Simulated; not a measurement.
**Charge state +1 of Te_O in SnO2 (P4_2/mnm)**

How does the lattice of SnO2 (P4_2/mnm) respond to Te_O at charge +1, and which states lie at the filling edge? The model is a cell of 72 host atoms with 1 O taken out and 1 Te put in.

Program: an electronic-structure code. Level of theory: plane-wave PAW DFT, r2SCAN; relaxation and single points of a defect supercell at fixed charge in a uniform background. Results are calculated unless marked as measured.

### Step 1. Set-up

The cell holds 72 atoms: 24 Sn, 47 O and 1 Te. Cell: a = 9.516 Å, b = 9.516 Å, c = 9.602 Å, α = 90.0°, β = 90.0°, γ = 90.0°. It derives from SnO2 (space group P4_2/mnm). Nearest the centre at fractional (0.403, 0.597, 0.500): Te28 at 0.00 Å, Sn25 at 2.06 Å, Sn62 at 2.07 Å, Sn68 at 2.07 Å, O45 at 2.61 Å, O65 at 2.92 Å, O71 at 2.92 Å, O30 at 2.92 Å. The cell carries charge +1.

Known beforehand: the electronic dielectric constant, (4.60, 4.60, 4.91), and the static one, (13.48, 13.48, 10.42), from a response run on this crystal (DFPT, PBEsol) at that run's own cell.

The cell's shortest repeat is 9.5 Å.

Spin is on, and the cell's moment is fixed at 1 μB.

### Step 2. Relaxing the atoms, r2SCAN

Each atom starts 0.05 Å or so off its site in a random direction: a symmetric start keeps its symmetry, and would miss off-centre moves and Jahn–Teller distortions. Forces are taken at one point at (¼, ¼, ¼). The cell holds 1 electron fewer than the neutral one, with a uniform background that keeps it neutral on the whole. The electron count is odd, so at least one spin is unpaired; this run locks the moment at 1 μB.

qp1_M1.relax/input.yaml

```yaml
crystal:
  lattice:
    - [9.51550307, 0.0, 0.0]
    - [0.0, 9.51550307, 0.0]
    - [0.0, 0.0, 9.60204439]
  atoms:
    - { symbol: Sn, position: [0.25, 0.25, 0.16666667] }
    - { symbol: Sn, position: [0.0, 0.0, 0.0] }
    - { symbol: O, position: [0.09702862, 0.40297138, 0.16666667] }
    - { symbol: O, position: [0.40297138, 0.09702862, 0.16666667] }
    - { symbol: O, position: [0.15297138, 0.15297138, 0.0] }
    - { symbol: O, position: [0.34702862, 0.34702862, 0.0] }
    - { symbol: Sn, position: [0.25, 0.25, 0.5] }
    - { symbol: Sn, position: [0.0, 0.0, 0.33333333] }
    - { symbol: O, position: [0.09702862, 0.40297138, 0.5] }
    - { symbol: O, position: [0.40297138, 0.09702862, 0.5] }
    - { symbol: O, position: [0.15297138, 0.15297138, 0.33333333] }
    - { symbol: O, position: [0.34702862, 0.34702862, 0.33333333] }
    - { symbol: Sn, position: [0.25, 0.25, 0.83333333] }
    - { symbol: Sn, position: [0.0, 0.0, 0.66666667] }
    - { symbol: O, position: [0.09702862, 0.40297138, 0.83333333] }
    - { symbol: O, position: [0.40297138, 0.09702862, 0.83333333] }
    - { symbol: O, position: [0.15297138, 0.15297138, 0.66666667] }
    - { symbol: O, position: [0.34702862, 0.34702862, 0.66666667] }
    - { symbol: Sn, position: [0.25, 0.75, 0.16666667] }
    - { symbol: Sn, position: [0.0, 0.5, 0.0] }
    - { symbol: O, position: [0.09702862, 0.90297138, 0.16666667] }
    - { symbol: O, position: [0.40297138, 0.59702862, 0.16666667] }
    - { symbol: O, position: [0.15297138, 0.65297138, 0.0] }
    - { symbol: O, position: [0.34702862, 0.84702862, 0.0] }
    - { symbol: Sn, position: [0.25, 0.75, 0.5] }
    - { symbol: Sn, position: [0.0, 0.5, 0.33333333] }
    - { symbol: O, position: [0.09702862, 0.90297138, 0.5] }
    - { symbol: Te, position: [0.40297138, 0.59702862, 0.5] }
    - { symbol: O, position: [0.15297138, 0.65297138, 0.33333333] }
    - { symbol: O, position: [0.34702862, 0.84702862, 0.33333333] }
    - { symbol: Sn, position: [0.25, 0.75, 0.83333333] }
    - { symbol: Sn, position: [0.0, 0.5, 0.66666667] }
    - { symbol: O, position: [0.09702862, 0.90297138, 0.83333333] }
    - { symbol: O, position: [0.40297138, 0.59702862, 0.83333333] }
    - { symbol: O, position: [0.15297138, 0.65297138, 0.66666667] }
    - { symbol: O, position: [0.34702862, 0.84702862, 0.66666667] }
    - { symbol: Sn, position: [0.75, 0.25, 0.16666667] }
    - { symbol: Sn, position: [0.5, 0.0, 0.0] }
    - { symbol: O, position: [0.59702862, 0.40297138, 0.16666667] }
    - { symbol: O, position: [0.90297138, 0.09702862, 0.16666667] }
    - { symbol: O, position: [0.65297138, 0.15297138, 0.0] }
    - { symbol: O, position: [0.84702862, 0.34702862, 0.0] }
    - { symbol: Sn, position: [0.75, 0.25, 0.5] }
    - { symbol: Sn, position: [0.5, 0.0, 0.33333333] }
    - { symbol: O, position: [0.59702862, 0.40297138, 0.5] }
    - { symbol: O, position: [0.90297138, 0.09702862, 0.5] }
    - { symbol: O, position: [0.65297138, 0.15297138, 0.33333333] }
    - { symbol: O, position: [0.84702862, 0.34702862, 0.33333333] }
    - { symbol: Sn, position: [0.75, 0.25, 0.83333333] }
    - { symbol: Sn, position: [0.5, 0.0, 0.66666667] }
    - { symbol: O, position: [0.59702862, 0.40297138, 0.83333333] }
    - { symbol: O, position: [0.90297138, 0.09702862, 0.83333333] }
    - { symbol: O, position: [0.65297138, 0.15297138, 0.66666667] }
    - { symbol: O, position: [0.84702862, 0.34702862, 0.66666667] }
    - { symbol: Sn, position: [0.75, 0.75, 0.16666667] }
    - { symbol: Sn, position: [0.5, 0.5, 0.0] }
    - { symbol: O, position: [0.59702862, 0.90297138, 0.16666667] }
    - { symbol: O, position: [0.90297138, 0.59702862, 0.16666667] }
    - { symbol: O, position: [0.65297138, 0.65297138, 0.0] }
    - { symbol: O, position: [0.84702862, 0.84702862, 0.0] }
    - { symbol: Sn, position: [0.75, 0.75, 0.5] }
    - { symbol: Sn, position: [0.5, 0.5, 0.33333333] }
    - { symbol: O, position: [0.59702862, 0.90297138, 0.5] }
    - { symbol: O, position: [0.90297138, 0.59702862, 0.5] }
    - { symbol: O, position: [0.65297138, 0.65297138, 0.33333333] }
    - { symbol: O, position: [0.84702862, 0.84702862, 0.33333333] }
    - { symbol: Sn, position: [0.75, 0.75, 0.83333333] }
    - { symbol: Sn, position: [0.5, 0.5, 0.66666667] }
    - { symbol: O, position: [0.59702862, 0.90297138, 0.83333333] }
    - { symbol: O, position: [0.90297138, 0.59702862, 0.83333333] }
    - { symbol: O, position: [0.65297138, 0.65297138, 0.66666667] }
    - { symbol: O, position: [0.84702862, 0.84702862, 0.66666667] }
  host:
    repeats: [2, 2, 3]
    atoms:
      - { symbol: Sn, position: [0.5, 0.5, 0.5] }
      - { symbol: Sn, position: [0.0, 0.0, 0.0] }
      - { symbol: O, position: [0.19405723, 0.80594277, 0.5] }
      - { symbol: O, position: [0.80594277, 0.19405723, 0.5] }
      - { symbol: O, position: [0.30594277, 0.30594277, 0.0] }
      - { symbol: O, position: [0.69405723, 0.69405723, 0.0] }
total_charge: 1
basis:
  ecutwfc: 500
  xc_grid: 2
hamiltonian:
  xc: r2scan
  pseudopotentials: { kind: paw, paw: { folder: soft_1 } }
kpoints:
  mp_grid: { grid: [1, 1, 1], shift: [0.25, 0.25, 0.25] }
magnetization:
  spin_polarized: true
  initial_magnetization: 1
  spin_locking: { lock_magnetization: hard }
scf:
  occupations: { method: fixed }
  max_iter: 60
output:
  forces: true
  charged_corrections:
    epsilon: [4.6, 4.6, 4.91]
    static_epsilon: [13.48, 13.48, 10.42]
    defect_position: [0.402971, 0.597029, 0.5]
relax:
  f_tol: 0.02
  max_steps: 80
  random_displacement: { amplitude: 0.05, seed: 1167 }
checkpoint:
  write: "../qp1_M1.relax.run"
  compress: false
  write_wavefunctions: true
  write_every: 100000
```

On the command line:

```sh
$ dft run input.yaml --threads 4 --pin off --max-ram 15073MiB --backend cpu --events-out ev --progress --plain --runs-dir out
```

Numbers of over 12 decimals in the logs are rounded to 6 here.

The log of the run:

```text
[... repeated set-up lines and file paths are left out, and long positions are rounded to six places ...]
Warning: This run holds its total moment fixed (magnetization.spin_locking.lock_magnetization: hard) and mixes its density by anderson or broyden (scf.mixing.algorithm, typed or taken by auto). [...]
Engine: dft, aarch64-unknown-linux-gnu
Pseudopotentials: kind: paw
Pseudopotential: Sn, paw, valence charge 14, recommended cutoff 500 eV (meta_gga), soft_1/Sn.paw
Pseudopotential: O, paw, valence charge 6, recommended cutoff 500 eV (meta_gga), soft_1/O.paw
Pseudopotential: Te, paw, valence charge 16, recommended cutoff 500 eV (meta_gga), soft_1/Te.paw
Functional definition: r2SCAN
  parameter k0 = 0.174
  parameter k1 = 0.065
  parameter a1 = 4.9479
  exchange = r2scan_x(k0 = k0, k1 = k1, a1 = a1)
  correlation = r2scan_c
Crystal: 72 atoms, lattice volume = 869.415 Å³
Basis set: ecut = 500 eV, 22119 PW (Γ), exchange–correlation on 144×144×144 points (8 copies of the dense FFT grid, shifted against one another)
Bands: 389, of which v1, the nominal top of the filled ones, is band 317 counted from 1 (316 counted from 0)
Symmetry: 1 space group operations
k-points: 1
Non-local potential: Sn, projectors of the file, l = 0: 2, l = 1: 2, l = 2: 2, l = 3: 1
Non-local potential: O, projectors of the file, l = 0: 2, l = 1: 2, l = 2: 1
Non-local potential: Te, projectors of the file, l = 0: 2, l = 1: 2, l = 2: 2, l = 3: 1
PAW form: soft (Blöchl's): semilocal exchange-correlation on the pseudo side does not see the compensation charge
PAW frozen core: Sn, regenerated for the run's functional (the file was generated under x = pbe(κ = 0.804, μ = 0.219515), c = pbe(β = 0.066725))
PAW frozen core: O, regenerated for the run's functional (the file was generated under x = pbe(κ = 0.804, μ = 0.219515), c = pbe(β = 0.066725))
PAW frozen core: Te, regenerated for the run's functional (the file was generated under x = pbe(κ = 0.804, μ = 0.219515), c = pbe(β = 0.066725))
PAW one-centre angular grid: Sn, 590 points (default); XC on 160 Gauss nodes
PAW one-centre angular grid: O, 302 points (default); XC on 160 Gauss nodes
PAW one-centre angular grid: Te, 590 points (default); XC on 160 Gauss nodes
Initial density: superposition of atomic densities (chi_scale 0.1, normalization cell, long waves kept (reshape's long-wave potential 0.68 eV rms))
Starting moments: Σ|m| = 1 μB on 72 of 72 sites
Initial wavefunctions: pseudopotential atomic-orbital guess
Functional: x = r2scan, c = r2scan; τ floored in thin density (d = 2e-4 eV/Å³)
SCF iter   1: F=—  HF=-178655.605279 eV  |F-HF|=—  |Δ(HF+E_count)|=         —  Δρ=4.20e-2 (↑4.20e-2 ↓4.16e-2)  dr2=6.12e1  dr2_τ=1.47e0  dr2_m=6.06e-2  M=1.000 μB ∫|m|=1.060 μB  β_m=1.20  ethr=3.10e-3  ⟨swp⟩=8.0  Hψ=2706  notcnv=0  defer=136
preconditioner: auto → Resta (q_TF=auto, 2.588 Å⁻¹)  ε∞=3.2  [insulator: Δε(μ)=0.224 eV  Ē_g=20.969 eV  n_scr=250 (ndim 8)  ℏωp=31.4 eV  f_vac=0.000  ε∞_Penn≈3.2]
spin=Collinear: Resta preconditioning applied to the charge; magnetization (m = ρ↑ − ρ↓) channel mixes plain (no charge-response kernel on spin).
SCF iter   2: F=—  HF=-178649.372355 eV  |F-HF|=—  |Δ(HF+E_count)|=    6.23e0  Δρ=2.75e-2 (↑2.75e-2 ↓2.74e-2)  dr2=2.50e1  dr2_τ=1.24e-1  dr2_m=2.01e-2  M=1.000 μB ∫|m|=1.177 μB  β_m=1.20  ethr=3.10e-3  ⟨swp⟩=3.5  Hψ=1495  notcnv=0  defer=140  κ⁻¹=1.0e0(r=1)
SCF iter   3: F=—  HF=-178647.870565 eV  |F-HF|=—  |Δ(HF+E_count)|=    1.50e0  Δρ=1.42e-2 (↑1.29e-2 ↓1.42e-2)  dr2=3.55e0  dr2_τ=5.06e-2  dr2_m=8.70e-2  M=1.000 μB ∫|m|=1.254 μB  β_m=1.20  ethr=3.10e-3  ⟨swp⟩=3.0  Hψ=2142  notcnv=0  defer=140  κ⁻¹=1.2e-1(r=2)
SCF iter   4: F=—  HF=-178648.070895 eV  |F-HF|=—  |Δ(HF+E_count)|=   2.00e-1  Δρ=8.30e-3 (↑8.30e-3 ↓8.22e-3)  dr2=1.35e0  dr2_τ=2.22e-2  dr2_m=4.68e-3  M=1.000 μB ∫|m|=1.227 μB  β_m=1.20  ethr=5.61e-4  ⟨swp⟩=3.0  Hψ=1109  notcnv=0  defer=141  κ⁻¹=2.6e-2(r=3)
SCF iter   5: F=—  HF=-178648.163224 eV  |F-HF|=—  |Δ(HF+E_count)|=   9.23e-2  Δρ=4.18e-3 (↑4.18e-3 ↓4.15e-3)  dr2=3.62e-1  dr2_τ=5.92e-3  dr2_m=2.53e-3  M=1.000 μB ∫|m|=1.193 μB  β_m=1.20  ethr=2.13e-4  ⟨swp⟩=2.5  Hψ=1208  notcnv=0  defer=141  κ⁻¹=7.4e-3(r=4)
SCF iter   6: F=—  HF=-178648.229485 eV  |F-HF|=—  |Δ(HF+E_count)|=   6.63e-2  Δρ=1.36e-3 (↑1.10e-3 ↓1.36e-3)  dr2=2.89e-2  dr2_τ=7.09e-4  dr2_m=1.44e-3  M=1.000 μB ∫|m|=1.180 μB  β_m=1.20  ethr=5.73e-5  ⟨swp⟩=3.0  Hψ=1109  notcnv=0  defer=141  κ⁻¹=1.5e-3(r=5)
SCF iter   7: F=—  HF=-178648.238786 eV  |F-HF|=—  |Δ(HF+E_count)|=   9.30e-3  Δρ=7.34e-4 (↑7.03e-4 ↓7.34e-4)  dr2=1.09e-2  dr2_τ=2.28e-4  dr2_m=4.50e-5  M=1.000 μB ∫|m|=1.173 μB  β_m=1.20  ethr=4.57e-6  ⟨swp⟩=3.0  Hψ=1426  notcnv=0  defer=141  κ⁻¹=1.9e-4(r=6)
SCF iter   8: F=—  HF=-178648.242351 eV  |F-HF|=—  |Δ(HF+E_count)|=   3.56e-3  Δρ=3.45e-4 (↑3.45e-4 ↓3.45e-4)  dr2=2.26e-3  dr2_τ=5.27e-5  dr2_m=4.87e-5  M=1.000 μB ∫|m|=1.172 μB  β_m=1.20  ethr=1.72e-6  ⟨swp⟩=2.0  Hψ=1279  notcnv=0  defer=141  κ⁻¹=4.6e-5(r=7)
SCF iter   9: F=—  HF=-178648.244557 eV  |F-HF|=—  |Δ(HF+E_count)|=   2.21e-3  Δρ=1.88e-4 (↑1.88e-4 ↓1.87e-4)  dr2=5.75e-4  dr2_τ=1.35e-5  dr2_m=5.82e-6  M=1.000 μB ∫|m|=1.173 μB  β_m=1.20  ethr=3.56e-7  ⟨swp⟩=2.0  Hψ=1436  notcnv=0  defer=141  κ⁻¹=1.3e-5(r=8)
SCF iter  10: F=—  HF=-178648.244818 eV  |F-HF|=—  |Δ(HF+E_count)|=   2.61e-4  Δρ=7.40e-5 (↑7.25e-5 ↓7.40e-5)  dr2=9.99e-5  dr2_τ=1.77e-6  dr2_m=1.44e-6  M=1.000 μB ∫|m|=1.173 μB  β_m=1.20  ethr=9.09e-8  ⟨swp⟩=2.0  Hψ=1267  notcnv=0  defer=141  κ⁻¹=3.6e-6(r=8)
SCF iter  11: F=—  HF=-178648.244850 eV  |F-HF|=—  |Δ(HF+E_count)|=   3.24e-5  Δρ=2.75e-5 (↑2.64e-5 ↓2.75e-5)  dr2=1.84e-5  dr2_τ=1.77e-7  dr2_m=1.72e-7  M=1.000 μB ∫|m|=1.173 μB  β_m=1.20  ethr=1.58e-8  ⟨swp⟩=2.0  Hψ=1269  notcnv=0  defer=141  κ⁻¹=6.9e-6(r=8)
SCF iter  12: F=-178648.244856 eV  HF=-178648.244855 eV  |F-HF|=7.23e-7  |Δ(HF+E_count)|=   5.06e-6  Δρ=1.30e-5 (↑1.29e-5 ↓1.30e-5)  dr2=3.89e-6  dr2_τ=5.16e-8  dr2_m=5.81e-8  M=1.000 μB ∫|m|=1.173 μB  ethr=1.58e-9  ⟨swp⟩=4.0  Hψ=2673  notcnv=0
SCF 1 converged in 12 iterations: F = -178648.244856 eV  dr2 = 3.89e-6
  greatest PAW one-centre occupation: 0.999 electrons in one spin orbital (limit 2), on the Te atom at site 27 (counted from 0), in its partial waves of l = 2
relax step   1: F+E_penalty+E_count = -178648.24485609 eV  Δ(F+E_penalty+E_count) = +0.000e0 eV  max|allowed force component| = 1.861e1 eV/Å  Δτ_max = 0.0000 Å  (12 SCF iters, dr2 threshold 1.00e-5 eV, accepted)
[... the SCF cycles and remarks between the steps are left out from here to the last step ...]
[...]
SCF iter   1: F=—  HF=-178662.054570 eV  |F-HF|=—  |Δ(HF+E_count)|=         —  Δρ=3.72e-5 (↑3.36e-5 ↓3.72e-5)  dr2=2.32e-5  dr2_τ=4.67e-5  dr2_m=5.95e-7  M=1.000 μB ∫|m|=1.186 μB  β_m=1.20  ethr=5.22e-8  ⟨swp⟩=5.0  Hψ=1752  notcnv=0  defer=139
SCF iter   2: F=—  HF=-178662.055659 eV  |F-HF|=—  |Δ(HF+E_count)|=   1.09e-3  Δρ=2.37e-5 (↑2.30e-5 ↓2.37e-5)  dr2=1.05e-5  dr2_τ=1.10e-7  dr2_m=2.48e-8  M=1.000 μB ∫|m|=1.186 μB  β_m=1.20  ethr=3.66e-9  ⟨swp⟩=2.0  Hψ=1479  notcnv=0  defer=136  κ⁻¹=1.0e0(r=1)
SCF iter   3: F=—  HF=-178662.055659 eV  |F-HF|=—  |Δ(HF+E_count)|=   4.60e-7  Δρ=1.30e-5 (↑1.30e-5 ↓1.29e-5)  dr2=3.18e-6  dr2_τ=4.67e-8  dr2_m=2.40e-9  M=1.000 μB ∫|m|=1.186 μB  β_m=1.20  ethr=1.66e-9  ⟨swp⟩=2.0  Hψ=1275  notcnv=0  defer=136  κ⁻¹=5.1e-2(r=2)
SCF iter   4: F=—  HF=-178662.055659 eV  |F-HF|=—  |Δ(HF+E_count)|=   4.78e-7  Δρ=4.71e-6 (↑4.71e-6 ↓4.66e-6)  dr2=5.56e-7  dr2_τ=6.89e-9  dr2_m=2.66e-9  M=1.000 μB ∫|m|=1.186 μB  β_m=1.20  ethr=5.02e-10  ⟨swp⟩=2.0  Hψ=1275  notcnv=0  defer=136  κ⁻¹=3.3e-3(r=3)
SCF iter   5: F=—  HF=-178662.055659 eV  |F-HF|=—  |Δ(HF+E_count)|=   1.75e-7  Δρ=2.19e-6 (↑2.14e-6 ↓2.19e-6)  dr2=1.41e-7  dr2_τ=1.25e-9  dr2_m=6.03e-10  M=1.000 μB ∫|m|=1.186 μB  β_m=1.20  ethr=8.79e-11  ⟨swp⟩=2.5  Hψ=1276  notcnv=0  defer=136  κ⁻¹=5.9e-4(r=4)
SCF iter   6: F=-178662.055659 eV  HF=-178662.055659 eV  |F-HF|=1.43e-9  |Δ(HF+E_count)|=   2.33e-8  Δρ=9.43e-7 (↑9.09e-7 ↓9.43e-7)  dr2=2.41e-8  dr2_τ=2.58e-10  dr2_m=3.82e-10  M=1.000 μB ∫|m|=1.186 μB  ethr=1.58e-11  ⟨swp⟩=4.0  Hψ=2341  notcnv=0
SCF 21 converged in 6 iterations: F = -178662.055659 eV  dr2 = 2.41e-8
relax step  21: F+E_penalty+E_count = -178662.05565948 eV  Δ(F+E_penalty+E_count) = -3.162e-5 eV  max|allowed force component| = 4.835e-3 eV/Å  Δτ_max = 0.0012 Å  (6 SCF iters, accepted)
NSCF: frozen V_eff on 1 k-points
the band table was solved once a step of the walk had ended and its energy, with any forces and stress, was formed, with the checks that follow a solve (3355 applications of the Hamiltonian). They found nothing against the state; [...]
iter 1 solved again at ethr=3.81e-12 eV; its pass at ethr=3.10e-3 eV (dr2=2.41e-8 eV) is discarded
SCF iter   1: F=—  HF=-178662.055659 eV  |F-HF|=—  |Δ(HF+E_count)|=         —  Δρ=9.43e-7 (↑9.09e-7 ↓9.43e-7)  dr2=2.40e-8  dr2_τ=2.58e-10  dr2_m=3.81e-10  M=1.000 μB ∫|m|=1.186 μB  β_m=1.20  ethr=3.81e-12  ⟨swp⟩=2.0  Hψ=2785  notcnv=0
SCF iter   2: F=-178662.055659 eV  HF=-178662.055659 eV  |F-HF|=2.01e-9  |Δ(HF+E_count)|=   2.68e-9  Δρ=6.55e-7 (↑6.44e-7 ↓6.55e-7)  dr2=1.29e-8  dr2_τ=1.26e-10  dr2_m=2.57e-11  M=1.000 μB ∫|m|=1.186 μB  ethr=3.80e-12  ⟨swp⟩=3.0  Hψ=1708  notcnv=0
SCF 22 converged in 2 iterations: F = -178662.055659 eV  dr2 = 1.29e-8
NSCF: frozen V_eff on 1 k-points
the band table was solved once a step of the walk had ended and its energy, with any forces and stress, was formed, with the checks that follow a solve (2435 applications of the Hamiltonian). They found nothing against the state; [...]
SCF converged after 2 iterations
Stability not checked: this state was not tested for a lower state beside it, because the mixer in use, unlike msr1, does not test its closes by its own steps (another_mixer; see scf.mixing.algorithm and scf.lower_state_search)
Magnetization: 1.0000 μB (317.0000 up, 316.0000 down)
Absolute magnetization: 1.1955 μB (∫|ρ↑−ρ↓|, with the PAW one-centre terms)
Spin contamination: 0.0060 ħ² per cell (⟨S²⟩ above its minimum at these occupations)
Per-site moments (μB) at R_I (Å): [(-0.000103328, 0.846479), (3.517505669347583e-5, 0.842019), (-0.000113328, 0.847720), [... 69 left out ...]
Free energy (F): -178662.055659 eV
Harris-Foulkes:  -178662.055659 eV  (|F-HF|=2.01e-9)
Internal energy: -178662.055659 eV  (E = F + TS)
E sigma→0 (E₀):  -178662.055659 eV
Fermi energy:    10.617656 (↑ 10.617486, ↓ 10.617656) eV
--- Per-component energies (eV) ---
  E_band       = -1932.081225
  E_kinetic    = 12274.341269
  E_local      = -38735.860849  (includes V_loc(G=0)·N_el)
  E_nonlocal   = 5992.381401
  E_hartree    = 17866.966164
  E_xc         = -6198.055295
  E_vxc        = -6917.473559  (∫ρ·V_xc dr)
  E_paw        = -118052.620498  (= ΣΔE_a)
  E_vpaw       = -10711.861404  (= ΣTr[D̂ρ^β])
  E_aug_tail   = 0.015039  (compensation charges beyond the density's cutoff)
  E_vtau       = 432.444414  (kinetic-family band-sum trace: ∫τ·v_τ [+ j·A + Jᵃ·Aᵃ] dr)
  E_ewald      = -51825.654240
  E_core_change = 16.431349  (= ΣΔE_core)
  E_smearing   = -0.000000  (= −TS)
  E_closure    = -0.000000  (closes the sum)
  E_deformation_potential = 18.070604  (in the stress; not in F)
  Σ components = -178662.055659   (vs F -178662.055659, Δ=0.00e0)
--- Forces (eV/Å), atoms counted from 1 ---
  atom   1  Sn     0.00030739     0.00026086     0.00026028
  atom   2  Sn     0.00051848     0.00010145    -0.00010240
  [... 22 atoms left out ...]
  atom  25  Sn    -0.00082752    -0.00103253     0.00111683
  [... 2 atoms left out ...]
  atom  28  Te     0.00006517     0.00480732    -0.00170789
  atom  29  O      0.00031596     0.00006555     0.00222065
  [... 5 atoms left out ...]
  atom  35  O     -0.00090074     0.00122836     0.00096074
  atom  36  O      0.00022074    -0.00018592    -0.00013649
  [... 8 atoms left out ...]
  atom  45  O      0.00098175    -0.00043045    -0.00076477
  [... 16 atoms left out ...]
  atom  62  Sn    -0.00047523    -0.00051246     0.00131658
  [... 2 atoms left out ...]
  atom  65  O      0.00052505     0.00002405    -0.00007851
  [... 2 atoms left out ...]
  atom  68  Sn    -0.00225968     0.00029863    -0.00121921
  [... 2 atoms left out ...]
  atom  71  O      0.00147320     0.00097797    -0.00023802
  [... 1 atom left out ...]
  max |Σ_I F_I| component: 2.35e-3 eV/Å
--- Charged-cell corrections in eV (Makov–Payne, q = +1.000 e, ε = [13.480, 13.480, 10.420]) ---
  F (periodic)     = -178662.055659  (uncorrected; the corrections below are reported, never added to it)
  E_corr1          = +0.171879  (monopole, q²α_M/2ε̄L, of the cell on which ε is isotropic)
  F Makov-Payne    = -178661.883780  (F + E_corr1; no measured alignment; for a localised charge, not one spread in a band: unchecked)
  no potential alignment in this run, which stands beside a crystal: run the host's input off dft write-host-input, and read the two finished runs by dft place-levels (neither reads a slab, a wire or a sheet, whose cell leaves a vacuum)
--- Band table (eV) ---
  k-point 0 ↑: bands = ["-26.8500", "-26.8183", "-26.7817", "-26.6882", [... 381 left out ...] "21.1362", "21.1601", "21.2487", "21.2590"]
  k-point 0 ↓: bands = ["-26.7432", "-26.7292", "-26.7020", "-26.6300", [... 381 left out ...] "21.1540", "21.1790", "21.2690", "21.2833"]
--- Relaxed structure (21 steps of the walk, 19 accepted, 0 SCFs on fresh bases) ---
  F+E_penalty+E_count = -178662.05565948 eV   max|allowed force component| = 4.835e-3 eV/Å
  atoms:
    - { symbol: Sn, position: [0.250752, 0.243890, 0.165618] }
    - { symbol: Sn, position: [0.002308, -0.005456, -0.000452] }
    [... 22 atoms left out ...]
    - { symbol: Sn, position: [0.280527, 0.868927, 0.499309] }
    [... 2 atoms left out ...]
    - { symbol: Te, position: [0.319537, 0.596940, 0.503981] }
    - { symbol: O, position: [0.140809, 0.659158, 0.323651] }
    [... 5 atoms left out ...]
    - { symbol: O, position: [0.149257, 0.652086, 0.672948] }
    - { symbol: O, position: [0.353405, 0.866920, 0.692631] }
    [... 8 atoms left out ...]
    - { symbol: O, position: [0.602257, 0.404657, 0.500140] }
    [... 16 atoms left out ...]
    - { symbol: Sn, position: [0.508126, 0.487893, 0.324070] }
    [... 2 atoms left out ...]
    - { symbol: O, position: [0.651701, 0.651214, 0.333126] }
    [... 2 atoms left out ...]
    - { symbol: Sn, position: [0.509660, 0.491297, 0.677362] }
    [... 2 atoms left out ...]
    - { symbol: O, position: [0.655277, 0.651509, 0.668893] }
    [... 1 atom left out ...]
```

Run time: 23 min. Hardware: 4 threads of Arm Neoverse V1, shared host; peak memory 5 GiB.

(Continued in part 2 of 2.)

[Logs are printed without paths, hosts, clocks, repeated set-up lines and the standing remarks that a program may print on its own settings, such as how far it seeks lower states.]

[Hosts, paths, dates, database ids (printed as entryN), source tags and the programs' standing remarks are cut or masked in the printed files.]

[A defect's name tells the site on which it was built; relaxed atoms can leave that site.]

[For some hosts the program warned that the k-mesh of the response run may be too coarse for force constants and the static dielectric constant; such warnings are not shown here.]
